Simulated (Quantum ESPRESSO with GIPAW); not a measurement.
# 27Al shielding of AlPO4 under strain

GIPAW runs (PBEsol, plane-wave PAW from pslibrary 1.0.0 recipes, cutoffs 55 and 330 Ry, one 4×4×3 mesh for all shielding runs; Quantum ESPRESSO with GIPAW, a patched development version; no spin-orbit coupling, no macroscopic shape term) on AlPO4, space group P6_3mc before straining. The cell below is strained equally along all axes, and the atoms are relaxed in pw.x at each strain, zero included.

```xyz
12
Lattice="5.0976 0.0000 0.0000 -2.5488 4.4147 0.0000 0.0000 0.0000 8.3441" Properties=species:S:1:pos:R:3 pbc="T T T"
P     2.5488    1.4716    7.8171
P     0.0000    2.9431    3.6450
Al    2.5488    1.4716    4.6921
Al    0.0000    2.9431    0.5200
O     0.0000    4.3398    4.1400
O     3.7583    2.1699    8.3120
O     1.2095    2.2448    4.1400
O     2.5488    0.0749    8.3120
O    -1.2095    2.2448    4.1400
O     1.3393    2.1699    8.3120
O     2.5488    1.4716    6.3346
O     0.0000    2.9431    2.1626
```

The cell is an entry of the Crystallography Open Database; it need not be the form that is stable at ambient conditions.

The bonds are those of Al (atom 3; AlO4). One row is withheld.

```csv
strain (%),mean bond (Å),σ_iso P (ppm),σ_iso Al (ppm),σ_iso O(1) (ppm),σ_iso O(2) (ppm),span Al (ppm)
-1.5,1.6124,343.95,496.82,206.18,205.32,1.3
-1.125,1.6198,343.27,499.28,205.81,204.99,1.2
-0.75,1.6272,?,?,?,?,?
0,1.6422,341.01,506.42,204.47,203.75,1.0
+0.375,1.6497,340.19,508.74,203.96,203.26,1.0
+0.75,1.6573,339.35,511.03,203.42,202.75,0.9
+1.5,1.6725,337.58,515.50,202.24,201.61,0.8
```

**Task.** Fit σ_iso of Al against strain, judge whether a straight line is enough, and predict the withheld row at -0.75 %.

1. With n = 6: Σx = 0.000, Σy = 3037.79, Σx² = 6.4688, Σxy = 40.380.

2. Slope b = (nΣxy − ΣxΣy)/(nΣx² − (Σx)²) = 6.24 ppm per %, intercept a = (Σy − bΣx)/n = 506.30 ppm.

3. Residuals (run less line), in the order of the table: -0.11, +0.00, +0.12, +0.10, +0.05, -0.16 ppm. They bend in one sense; the largest is 0.9 % of the range of σ, so a line serves for most purposes and a parabola takes up the rest: σ = 506.42 + 6.225 x − 0.116 x², with residuals of 0.01 ppm or less.

4. At -0.75 % (inside the fitted range) the line gives 501.62 ppm and the parabola 501.69 ppm.

5. The run gives:

```csv
strain (%),mean bond (Å),σ_iso P (ppm),σ_iso Al (ppm),σ_iso O(1) (ppm),σ_iso O(2) (ppm),span Al (ppm)
-0.75,1.6272,342.54,501.69,205.39,204.60,1.1
```

Prediction less run: the line misses by -0.07 ppm, the parabola hits it to the digits shown. By the parabola, a strain of +1 % changes σ of Al by +6.11 ppm and one of −1 % by -6.34 ppm; the mean slope is +6.24 ppm per %, or 3.1 ppm for 0.01 Å of mean bond length. The shift moves the opposite way, scaled by the slope of a reference line. Over the table σ of P goes from 343.95 to 337.58 ppm. Over the table σ of O(1) goes from 206.18 to 202.24 ppm. Over the table σ of O(2) goes from 205.32 to 201.61 ppm. Zero strain is the database's lattice with relaxed atoms, not this functional's rest cell, and neither cutoff nor mesh was tested for the slopes. The omitted shape term, common to all sites, changes with strain too. This build of gipaw.x prints that it is not audited and that its numbers are no references by themselves. The relaxations ran on cheaper settings and stop at small residual forces, which adds noise that small residuals can't be told from. 27Al is quadrupolar, so a real line also moves with the field gradient, which is not computed here. pw.x warned of eigenvalues not converged in some cycles of these runs, which then met the threshold.

Measured cost of this study's runs, whether or not they are used above (PBEsol, AlPO4, 12 atoms, k-mesh 4×4×3, cutoff 55 Ry), all on 4 MPI ranks of Arm Neoverse V2, shared host:

| program | run | runs | wall time |
| --- | --- | --- | --- |
| Quantum ESPRESSO's pw.x | SCF | 7 | 69 s to 1.9 min each |
| Quantum ESPRESSO's gipaw.x | NMR shieldings | 7 | 6.3 to 6.7 min each |

Each time is that of one step. Some steps read the files of earlier runs, which need not all be listed here.

[Banner, clock, file and message-heading lines were taken out of the pw.x and gipaw.x logs.]

[Logs are printed without paths, hosts, clocks, repeated set-up lines and the standing remarks that a program may print on its own settings, such as how far it seeks lower states.]

[Hosts, paths, dates, database ids (printed as entryN), source tags and the programs' standing remarks are cut or masked in the printed files.]

[This study's Quantum ESPRESSO runs used a patched development version (8.0dev).]
